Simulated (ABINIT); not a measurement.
# NbAgO3 (Pm-3m): G0W0 with ABINIT, start to end, part 2 of 3

Wanted: ground state, empty states, screening and self-energy for NbAgO3 (Pm-3m).

ABINIT 10.8.3; LDA and many-body steps on it, plane waves. Known limits of the many-body steps: not at the basis limit; d shell near the gap, gap tends to lie low; no spin-orbit coupling; coarse k mesh.

So far. Step 2 (Ground state): The gap is indirect, with the least direct gap 0.20 eV higher.

### 3. Bands along the symmetry lines

Level of this step: DFT, LDA, plane waves, norm-conserving pseudopotentials (ABINIT).

Levels along a band path, at the cheap level, show where the edges lie and whether the meshes to come will hold them.

run.abi

```
acell 3*1.0 Angstrom
rprim 
  4.023986000000 0.000000000000 0.000000000000
  0.000000000000 4.023986000000 0.000000000000
  0.000000000000 0.000000000000 4.023986000000
ntypat 3
znucl 41 47 8
natom 5
typat 1 2 3 3 3
xred 
  0.000000000000 0.000000000000 0.000000000000
  0.500000000000 0.500000000000 0.500000000000
  0.500000000000 0.000000000000 0.000000000000
  0.000000000000 0.500000000000 0.000000000000
  0.000000000000 0.000000000000 0.500000000000
pp_dirpath "pseudos"
pseudos "Nb.upf, Ag.upf, O.upf"
ecut 39
iscf -2
irdden 1
kptopt 0
nkpt 50
kpt 
  0.00000000 0.00000000 0.00000000
  0.00000000 0.06250000 0.00000000
  0.00000000 0.12500000 0.00000000
  0.00000000 0.18750000 0.00000000
  0.00000000 0.25000000 0.00000000
  0.00000000 0.31250000 0.00000000
  0.00000000 0.37500000 0.00000000
  0.00000000 0.43750000 0.00000000
  0.00000000 0.50000000 0.00000000
  0.06250000 0.50000000 0.00000000
  0.12500000 0.50000000 0.00000000
  0.18750000 0.50000000 0.00000000
  0.25000000 0.50000000 0.00000000
  0.31250000 0.50000000 0.00000000
  0.37500000 0.50000000 0.00000000
  0.43750000 0.50000000 0.00000000
  0.50000000 0.50000000 0.00000000
  0.43750000 0.43750000 0.00000000
  0.37500000 0.37500000 0.00000000
  0.31250000 0.31250000 0.00000000
  0.25000000 0.25000000 0.00000000
  0.18750000 0.18750000 0.00000000
  0.12500000 0.12500000 0.00000000
  0.06250000 0.06250000 0.00000000
  0.00000000 0.00000000 0.00000000
  0.06250000 0.06250000 0.06250000
  0.12500000 0.12500000 0.12500000
  0.18750000 0.18750000 0.18750000
  0.25000000 0.25000000 0.25000000
  0.31250000 0.31250000 0.31250000
  0.37500000 0.37500000 0.37500000
  0.43750000 0.43750000 0.43750000
  0.50000000 0.50000000 0.50000000
  0.43750000 0.50000000 0.43750000
  0.37500000 0.50000000 0.37500000
  0.31250000 0.50000000 0.31250000
  0.25000000 0.50000000 0.25000000
  0.18750000 0.50000000 0.18750000
  0.12500000 0.50000000 0.12500000
  0.06250000 0.50000000 0.06250000
  0.00000000 0.50000000 0.00000000
  0.50000000 0.50000000 0.50000000
  0.50000000 0.50000000 0.43750000
  0.50000000 0.50000000 0.37500000
  0.50000000 0.50000000 0.31250000
  0.50000000 0.50000000 0.25000000
  0.50000000 0.50000000 0.18750000
  0.50000000 0.50000000 0.12500000
  0.50000000 0.50000000 0.06250000
  0.50000000 0.50000000 0.00000000
istwfk *1
nband 32
nbdbuf 2
tolwfr 1e-08
nstep 40
prtwf 0
prtvol 0
indata_prefix "in"
outdata_prefix "out"
tmpdata_prefix "tmp"
```

The run is started by

```sh
$ OMP_NUM_THREADS=1 mpirun -n 4 abinit run.abi > log
```

Numbers of over 12 decimals in the logs are rounded to 6 here.

Log:

```text
.Version 10.8.3 of ABINIT. v10.8.2 released Aug 2026.

 Symmetries : space group Pm -3 m (#221); Bravais cP (primitive cubic)
[... echo of the input left out ...]
== DATASET  1 ==================================================================
-   mpi_nproc: 4, omp_nthreads: 1 (-1 if OMP is not activated)

--- !DatasetInfo
iteration_state: {dtset: 1, }
dimensions: {natom: 5, nkpt: 50, mband: 32, nsppol: 1, nspinor: 1, nspden: 1, mpw: 5148, }
cutoff_energies: {ecut:  39.0, pawecutdg:  -1.0, }
electrons: {nelect:   5.00000000E+01, charge:   0.00000000E+00, occopt:   1.00000000E+00, tsmear:   1.00000000E-02, }

 Real(R)+Recip(G) space primitive vectors, cartesian coordinates (Bohr,Bohr^-1):
 R(1)=  7.6042315  0.0000000  0.0000000  G(1)=  0.1315057  0.0000000  0.0000000
 R(2)=  0.0000000  7.6042315  0.0000000  G(2)=  0.0000000  0.1315057  0.0000000
 R(3)=  0.0000000  0.0000000  7.6042315  G(3)=  0.0000000  0.0000000  0.1315057
 Unit cell volume ucvol=  4.3970964E+02 bohr^3
 Angles (23,13,12)=  9.00000000E+01  9.00000000E+01  9.00000000E+01 degrees

 getcut: wavevector=  0.0000  0.0000  0.0000  ngfft=  45  45  45
         ecut(hartree)=     39.000   => boxcut(ratio)=   2.05826

--- Pseudopotential description ------------------------------------------------
- Nb Generated using ONCVPSP code by D. R. Hamann
- 41.00000  13.00000  180309                  znucl, zion, pspdat
12 -1012 2 -1 1640                            pspcod,pspxc,lmax,lloc,mmax
     nproj     2     2     2
  pspatm : epsatm=   15.61732872
         --- l  ekb(1:nproj) -->
             0   12.968753    1.356713
             1    7.783501    0.786085
             2    3.475994    1.080394
 pspatm: atomic psp has been read  and splines computed

- Ag Generated using ONCVPSP code by D. R. Hamann
- 47.00000  19.00000  180309                  znucl, zion, pspdat
12 -1012 2 -1 1484                            pspcod,pspxc,lmax,lloc,mmax
     nproj     2     2     2
  pspatm : epsatm=   27.75151743
         --- l  ekb(1:nproj) -->
[...]
pspatm: atomic psp has been read  and splines computed

- O Generated using ONCVPSP code by D. R. Hamann
-  8.00000   6.00000  201201                  znucl, zion, pspdat
12 -1012 2 -1 926                             pspcod,pspxc,lmax,lloc,mmax
     nproj     2     2     1
  pspatm : epsatm=    6.27558587
         --- l  ekb(1:nproj) -->
[...]
2   -1.033686
 pspatm: atomic psp has been read  and splines computed

--------------------------------------------------------------------------------

================================================================================
 prteigrs : about to open file out_EIG
 Non-SCF case, kpt    1 (  0.00000  0.00000  0.00000), residuals and eigenvalues=
  3.15E-09  8.75E-09  1.01E-09  1.73E-09  3.53E-09  1.18E-09  1.96E-09  4.37E-09
[...]
Non-SCF case, kpt   49 (  0.50000  0.50000  0.06250), residuals and eigenvalues=
[...]
5.0960E-01  5.0960E-01
 Non-SCF case, kpt   50 (  0.50000  0.50000  0.00000), residuals and eigenvalues=
[...]
1.4596E-01  1.5728E-01  1.6389E-01  1.6632E-01  1.9118E-01  1.9118E-01
  2.1416E-01  3.5370E-01  3.5370E-01  3.8152E-01  4.0688E-01  4.4597E-01
  5.0773E-01  5.0773E-01

--- !ResultsGS
iteration_state: {dtset: 1, }
comment   : Summary of ground state results
lattice_vectors:
- [  7.6042315,   0.0000000,   0.0000000, ]
- [  0.0000000,   7.6042315,   0.0000000, ]
- [  0.0000000,   0.0000000,   7.6042315, ]
lattice_lengths: [   7.60423,    7.60423,    7.60423, ]
lattice_angles: [ 90.000,  90.000,  90.000, ] # degrees, (23, 13, 12)
lattice_volume:   4.3970964E+02
convergence: {deltae:  0.000E+00, res2:  0.000E+00, residm:  9.967E-09, diffor:  0.000E+00, }
etotal    :  -2.66940810E+02
entropy   :   0.00000000E+00
fermie    :   2.14156995E-01
cartesian_stress_tensor: null
pressure_GPa: null
xred      :
- [  0.0000E+00,   0.0000E+00,   0.0000E+00, Nb]
- [  5.0000E-01,   5.0000E-01,   5.0000E-01, Ag]
- [  5.0000E-01,   0.0000E+00,   0.0000E+00,  O]
- [  0.0000E+00,   5.0000E-01,   0.0000E+00,  O]
- [  0.0000E+00,   0.0000E+00,   5.0000E-01,  O]
cartesian_forces: null
force_length_stats: {min: null, max: null, mean: null, }

 Integrated electronic density in atomic spheres:
 ------------------------------------------------
 Atom  Sphere_radius  Integrated_density
[...]
================================================================================

 ----iterations are completed or convergence reached----

 Mean square residual over all n,k,spin=   53.223E-10; max=  99.675E-10
 reduced coordinates (array xred) for    5 atoms
[...]
0.000000000000      0.500000000000      0.000000000000
       0.000000000000      0.000000000000      0.500000000000

 cartesian coordinates (angstrom) at end:
    1      0.000000     0.000000     0.000000
    2      2.011993     2.011993     2.011993
    3      2.011993     0.000000     0.000000
    4      0.000000     2.011993     0.000000
    5      0.000000     0.000000     2.011993
 length scales=  1.889726125908  1.889726125908  1.889726125908 bohr
              =  1.000000000000  1.000000000000  1.000000000000 angstroms
 prteigrs : about to open file out_EIG
 Eigenvalues (hartree) for nkpt=  50  k points:
 kpt#   1, nband= 32, wtk=  1.00000, kpt=  0.0000  0.0000  0.0000 (reduced coord)
[...]
kpt#   2, nband= 32, wtk=  1.00000, kpt=  0.0000  0.0625  0.0000 (reduced coord)
[...]
kpt#   3, nband= 32, wtk=  1.00000, kpt=  0.0000  0.1250  0.0000 (reduced coord)
[...]
kpt#  49, nband= 32, wtk=  1.00000, kpt=  0.5000  0.5000  0.0625 (reduced coord)
[...]
kpt#  50, nband= 32, wtk=  1.00000, kpt=  0.5000  0.5000  0.0000 (reduced coord)
[...]
0.13262    0.13262    0.14596    0.15728    0.16389    0.16632    0.19118    0.19118
   0.21416    0.35370    0.35370    0.38152    0.40688    0.44597    0.50773    0.50773

== END DATASET(S) ==============================================================
================================================================================

 -outvars: echo values of variables after computation  --------
            nband          32
             nkpt          50
          spgroup         221
 [... the other variables as echoed above ...]

 Calculation completed.
```

Wall time 90 s (4 MPI ranks of Arm Neoverse N1, shared host); peak memory 0.39 GiB; 6 min of CPU time.

This step gave:

* gap: 1.309 eV
* k of the valence top: 0.5, 0.5, 0
* k of the conduction bottom: 0, 0.5, 0
* least direct gap: 1.513 eV

The gap is 1.309 eV, as in the run before at this level.

The electronic bands at the labelled points (eV, zero at the top of the highest filled band):

```
    point  band 22  band 23  band 24  band 25  band 26  band 27  band 28  band 29
        Γ    -1.34    -1.10    -1.10    -1.10     1.46     1.46     1.46     1.50
  halfway    -1.38    -0.61    -0.60    -0.60     1.39     2.69     2.69     2.77
        X    -1.39    -0.27    -0.20    -0.20     1.31     3.77     3.77     4.63
  halfway    -1.02    -0.77    -0.52    -0.29     2.66     3.78     4.01     4.92
        M    -1.30    -0.63    -0.63     0.00     3.80     3.80     4.55     5.24
  halfway    -1.12    -0.75    -0.63    -0.58     2.64     2.72     2.98     4.00
        Γ    -1.34    -1.10    -1.10    -1.10     1.46     1.46     1.46     1.50
  halfway    -1.24    -0.85    -0.24    -0.24     2.76     3.44     3.44     4.41
        R    -1.30    -0.30    -0.30    -0.30     3.14     4.85     4.85     4.85
  halfway    -1.10    -0.41    -0.37    -0.26     3.28     3.85     4.30     4.63
        X    -1.39    -0.27    -0.20    -0.20     1.31     3.77     3.77     4.63
jump to R    -1.30    -0.30    -0.30    -0.30     3.14     4.85     4.85     4.85
  halfway    -1.29    -0.37    -0.37    -0.14     3.88     4.18     4.18     4.92
        M    -1.30    -0.63    -0.63     0.00     3.80     3.80     4.55     5.24
```

### 4. Empty states on the mesh, 2×2×2 mesh, 74 bands

The sums over transitions need many empty states on a uniform mesh; this step solves for them.

run.abi

```
acell 3*1.0 Angstrom
rprim 
  4.023986000000 0.000000000000 0.000000000000
  0.000000000000 4.023986000000 0.000000000000
  0.000000000000 0.000000000000 4.023986000000
ntypat 3
znucl 41 47 8
natom 5
typat 1 2 3 3 3
xred 
  0.000000000000 0.000000000000 0.000000000000
  0.500000000000 0.500000000000 0.500000000000
  0.500000000000 0.000000000000 0.000000000000
  0.000000000000 0.500000000000 0.000000000000
  0.000000000000 0.000000000000 0.500000000000
pp_dirpath "pseudos"
pseudos "Nb.upf, Ag.upf, O.upf"
ecut 39
ngkpt 2 2 2
nshiftk 1
shiftk 0 0 0
kptopt 1
chksymbreak 0
iscf -2
irdden 1
istwfk *1
nband 74
nbdbuf 6
tolwfr 1e-09
nstep 60
prtvol 0
indata_prefix "in"
outdata_prefix "out"
tmpdata_prefix "tmp"
```

Log:

```text
.Version 10.8.3 of ABINIT. v10.8.2 released Aug 2026.

 Symmetries : space group Pm -3 m (#221); Bravais cP (primitive cubic)
[... echo of the input left out ...]
== DATASET  1 ==================================================================
-   mpi_nproc: 4, omp_nthreads: 1 (-1 if OMP is not activated)

--- !DatasetInfo
iteration_state: {dtset: 1, }
dimensions: {natom: 5, nkpt: 4, mband: 74, nsppol: 1, nspinor: 1, nspden: 1, mpw: 5137, }
cutoff_energies: {ecut:  39.0, pawecutdg:  -1.0, }
electrons: {nelect:   5.00000000E+01, charge:   0.00000000E+00, occopt:   1.00000000E+00, tsmear:   1.00000000E-02, }

 Real(R)+Recip(G) space primitive vectors, cartesian coordinates (Bohr,Bohr^-1):
 R(1)=  7.6042315  0.0000000  0.0000000  G(1)=  0.1315057  0.0000000  0.0000000
 R(2)=  0.0000000  7.6042315  0.0000000  G(2)=  0.0000000  0.1315057  0.0000000
 R(3)=  0.0000000  0.0000000  7.6042315  G(3)=  0.0000000  0.0000000  0.1315057
 Unit cell volume ucvol=  4.3970964E+02 bohr^3
 Angles (23,13,12)=  9.00000000E+01  9.00000000E+01  9.00000000E+01 degrees

 getcut: wavevector=  0.0000  0.0000  0.0000  ngfft=  45  45  45
         ecut(hartree)=     39.000   => boxcut(ratio)=   2.05826

--- Pseudopotential description ------------------------------------------------
- Nb Generated using ONCVPSP code by D. R. Hamann
- 41.00000  13.00000  180309                  znucl, zion, pspdat
12 -1012 2 -1 1640                            pspcod,pspxc,lmax,lloc,mmax
     nproj     2     2     2
  pspatm : epsatm=   15.61732872
         --- l  ekb(1:nproj) -->
             0   12.968753    1.356713
             1    7.783501    0.786085
             2    3.475994    1.080394
 pspatm: atomic psp has been read  and splines computed

- Ag Generated using ONCVPSP code by D. R. Hamann
- 47.00000  19.00000  180309                  znucl, zion, pspdat
12 -1012 2 -1 1484                            pspcod,pspxc,lmax,lloc,mmax
     nproj     2     2     2
  pspatm : epsatm=   27.75151743
         --- l  ekb(1:nproj) -->
[...]
pspatm: atomic psp has been read  and splines computed

- O Generated using ONCVPSP code by D. R. Hamann
-  8.00000   6.00000  201201                  znucl, zion, pspdat
12 -1012 2 -1 926                             pspcod,pspxc,lmax,lloc,mmax
     nproj     2     2     1
  pspatm : epsatm=    6.27558587
         --- l  ekb(1:nproj) -->
[...]
2   -1.033686
 pspatm: atomic psp has been read  and splines computed

--------------------------------------------------------------------------------

================================================================================
 prteigrs : about to open file out_EIG
 Non-SCF case, kpt    1 (  0.00000  0.00000  0.00000), residuals and eigenvalues=
  7.75E-10  7.81E-10  2.20E-10  6.78E-10  9.57E-10  4.03E-10  6.44E-10  7.46E-10
  2.89E-10  3.04E-10  5.14E-10  1.00E-10  3.16E-10  3.31E-10  2.35E-10  5.74E-10
  2.98E-10  4.62E-10  6.58E-10  2.45E-10  2.03E-10  4.01E-10  1.92E-10  4.12E-10
[...]
2.00E-06  8.66E-06
 -3.0516E+00 -1.8106E+00 -1.7139E+00 -1.7139E+00 -1.7139E+00 -9.3303E-01
 -9.3303E-01 -9.3303E-01 -4.1798E-01 -3.9664E-01 -3.9664E-01  1.0770E-01
  1.0770E-01  1.0770E-01  1.5233E-01  1.5233E-01  1.5515E-01  1.5515E-01
[...]
1.5340E+00  1.5340E+00  1.5340E+00  1.5350E+00  1.5350E+00  1.5874E+00
  1.5874E+00  1.5874E+00  1.6003E+00  1.6020E+00  1.7282E+00  1.7282E+00
  1.7282E+00  1.8089E+00
 prteigrs : prtvol=0 or 1, do not print more k-points.

--- !ResultsGS
iteration_state: {dtset: 1, }
comment   : Summary of ground state results
lattice_vectors:
- [  7.6042315,   0.0000000,   0.0000000, ]
- [  0.0000000,   7.6042315,   0.0000000, ]
- [  0.0000000,   0.0000000,   7.6042315, ]
lattice_lengths: [   7.60423,    7.60423,    7.60423, ]
lattice_angles: [ 90.000,  90.000,  90.000, ] # degrees, (23, 13, 12)
lattice_volume:   4.3970964E+02
convergence: {deltae:  0.000E+00, res2:  0.000E+00, residm:  9.932E-10, diffor:  0.000E+00, }
etotal    :  -2.66940810E+02
entropy   :   0.00000000E+00
fermie    :   2.14156995E-01
cartesian_stress_tensor: null
pressure_GPa: null
xred      :
- [  0.0000E+00,   0.0000E+00,   0.0000E+00, Nb]
- [  5.0000E-01,   5.0000E-01,   5.0000E-01, Ag]
- [  5.0000E-01,   0.0000E+00,   0.0000E+00,  O]
- [  0.0000E+00,   5.0000E-01,   0.0000E+00,  O]
- [  0.0000E+00,   0.0000E+00,   5.0000E-01,  O]
cartesian_forces: null
force_length_stats: {min: null, max: null, mean: null, }

 Integrated electronic density in atomic spheres:
 ------------------------------------------------
 Atom  Sphere_radius  Integrated_density
[...]
================================================================================

 ----iterations are completed or convergence reached----

 Mean square residual over all n,k,spin=   48.184E-11; max=  99.324E-11
 reduced coordinates (array xred) for    5 atoms
[...]
0.000000000000      0.500000000000      0.000000000000
       0.000000000000      0.000000000000      0.500000000000

 cartesian coordinates (angstrom) at end:
    1      0.000000     0.000000     0.000000
    2      2.011993     2.011993     2.011993
    3      2.011993     0.000000     0.000000
    4      0.000000     2.011993     0.000000
    5      0.000000     0.000000     2.011993
 length scales=  1.889726125908  1.889726125908  1.889726125908 bohr
              =  1.000000000000  1.000000000000  1.000000000000 angstroms
 prteigrs : about to open file out_EIG
 Eigenvalues (hartree) for nkpt=   4  k points:
 kpt#   1, nband= 74, wtk=  0.12500, kpt=  0.0000  0.0000  0.0000 (reduced coord)
[...]
1.40846    1.40846    1.40846    1.51957    1.53404    1.53404    1.53404    1.53504
   1.53504    1.58735    1.58735    1.58735    1.60026    1.60201    1.72824    1.72824
   1.72824    1.80890
 prteigrs : prtvol=0 or 1, do not print more k-points.

== END DATASET(S) ==============================================================
================================================================================

 -outvars: echo values of variables after computation  --------
            nband          74
             nkpt           4
          spgroup         221
 [... the other variables as echoed above ...]

 Calculation completed.
```

Run time: 19 s. Hardware: 4 MPI ranks; peak memory 0.3 GiB.

This step gave:

```
gap                                                           : 1.309 eV
k of the valence top                                          : 0.5, 0.5, 0
k of the conduction bottom                                    : 0.5, 0, 0
least direct gap                                              : 1.513 eV
k points computed                                             : 4
lowest point of the top converged band, above the valence top : 37.37 eV
```

On this mesh the gap is 1.309 eV.

### 5. Screening, 2×2×2 mesh, 68 bands, screening to 106.1 eV

The RPA dielectric matrix is built and inverted for each q.

This step: RPA screening on LDA, plane waves, norm-conserving pseudopotentials.

Changes to run.abi since step 4:

```diff
@@ -23,10 +23,11 @@
 chksymbreak 0
-iscf -2
-irdden 1
 istwfk *1
-nband 74
-nbdbuf 6
-tolwfr 1e-09
-nstep 60
-prtvol 0
+occopt 1
+irdwfk 1
+optdriver 3
+nband 68
+ecuteps 3.9
+inclvkb 2
+awtr 1
+symchi 1
 indata_prefix "in"
```

Log:

```text
.Version 10.8.3 of ABINIT. v10.8.2 released Aug 2026.

 Symmetries : space group Pm -3 m (#221); Bravais cP (primitive cubic)
[... echo of the input left out ...]
== DATASET  1 ==================================================================
-   mpi_nproc: 4, omp_nthreads: 1 (-1 if OMP is not activated)

--- !DatasetInfo
iteration_state: {dtset: 1, }
dimensions: {natom: 5, nkpt: 4, mband: 68, nsppol: 1, nspinor: 1, nspden: 1, mpw: 5137, }
cutoff_energies: {ecut:  39.0, pawecutdg:  -1.0, }
electrons: {nelect:   5.00000000E+01, charge:   0.00000000E+00, occopt:   1.00000000E+00, tsmear:   1.00000000E-02, }

 SCREENING: Calculation of the susceptibility and dielectric matrices

 Based on a program developped by R.W. Godby, V. Olevano, G. Onida, and L. Reining.
 Incorporated in ABINIT by V. Olevano, G.-M. Rignanese, and M. Torrent.
.Using double precision arithmetic ; gwpc =  8

[... cell and pseudopotentials left out ...]
--------------------------------------------------------------------------------

 ==== K-mesh for the wavefunctions ====
 Number of points in the irreducible wedge :     4
[... list of points left out ...]
 Together with 48 symmetry operations and time-reversal symmetry
 yields     8 points in the full Brillouin Zone.

 ==== Q-mesh for the screening function ====
 Number of points in the irreducible wedge :     4
[... list of points left out ...]
 Together with 48 symmetry operations and time-reversal symmetry
 yields     8 points in the full Brillouin Zone.

 setmesh: FFT mesh size selected  =    27x   27x   27
          total number of points  =        19683

 vcoul_init : cutoff-mode = AUXILIARY_FUNCTION
 q-points for optical limit:   1
     1)      0.000010    0.000020    0.000030

- screening: taking advantage of time-reversal symmetry
- Maximum band index for partially occupied states nbvw = 25
- Remaining bands to be divided among processors   nbcw = 43
- Number of bands treated by each node ~10

 Number of electrons calculated from density =   50.0000; Expected =   50.0000
 average of density, n =  0.113711
 r_s =    1.2805
 omega_plasma =   32.5280 [eV]

 calculating chi0 at frequencies [eV] :
  1    0.000000E+00    0.000000E+00
  2    0.000000E+00    3.252802E+01

--------------------------------------------------------------------------------
  q-point number  1        q = ( 0.000000, 0.000000, 0.000000) [r.l.u.]
--------------------------------------------------------------------------------
[... chi0 elements left out ...]
 For q-point:  0.000010 0.000020 0.000030
  dielectric constant =  18.1235
  dielectric constant without local fields =  19.0408

  Average fulfillment of the sum rule on Im[epsilon] for q-point    1 :     35.89  [%]
[... wings left out ...]
  q-point number  2        q = ( 0.500000, 0.000000, 0.000000) [r.l.u.]
--------------------------------------------------------------------------------
[... chi0 elements left out ...]
  Average fulfillment of the sum rule on Im[epsilon] for q-point    2 :     45.83  [%]

 [... 2 further q-points ...]
```

Wall time 14 s (4 MPI ranks); peak memory 0.63 GiB; 57 s of CPU time.

Numbers from this step:

```yaml
eps_infinity_with_local_fields_on_this_mesh_along_the_program_s_q_direction: 18.12
the_same_without_local_fields: 19.04
plasma_frequency: 32.53 eV
plane_waves_in_the_screening_matrix: 171
```

Local fields lower ε∞ by 5 %. On a Γ-centred mesh this coarse the value itself is usually too large, while a short band sum pulls it down.

(Part 2 of 3 ends here.)

[Paths, hosts, dates, memory and timing lines, banners, echoed tables and standing remarks are left out of the program output.]

[Logs are printed without paths, hosts, clocks, repeated set-up lines and the standing remarks that a program may print on its own settings, such as how far it seeks lower states.]

[Runs of the session that timed out or met a known fault of the program may be left out.]

[Hosts, paths, dates, database ids (printed as entryN), source tags and the programs' standing remarks are cut or masked in the printed files.]

[G0W0 gaps are taken among the corrected bands and points alone; a level outside them can change the order at an edge.]

[Where the unnamed code stands beside ABINIT at settings called matched, ABINIT's density can come from a denser mesh and the files from another edition; pairs whose starting gaps differed by over 0.03 eV were left out, so agreement reads better than it is.]
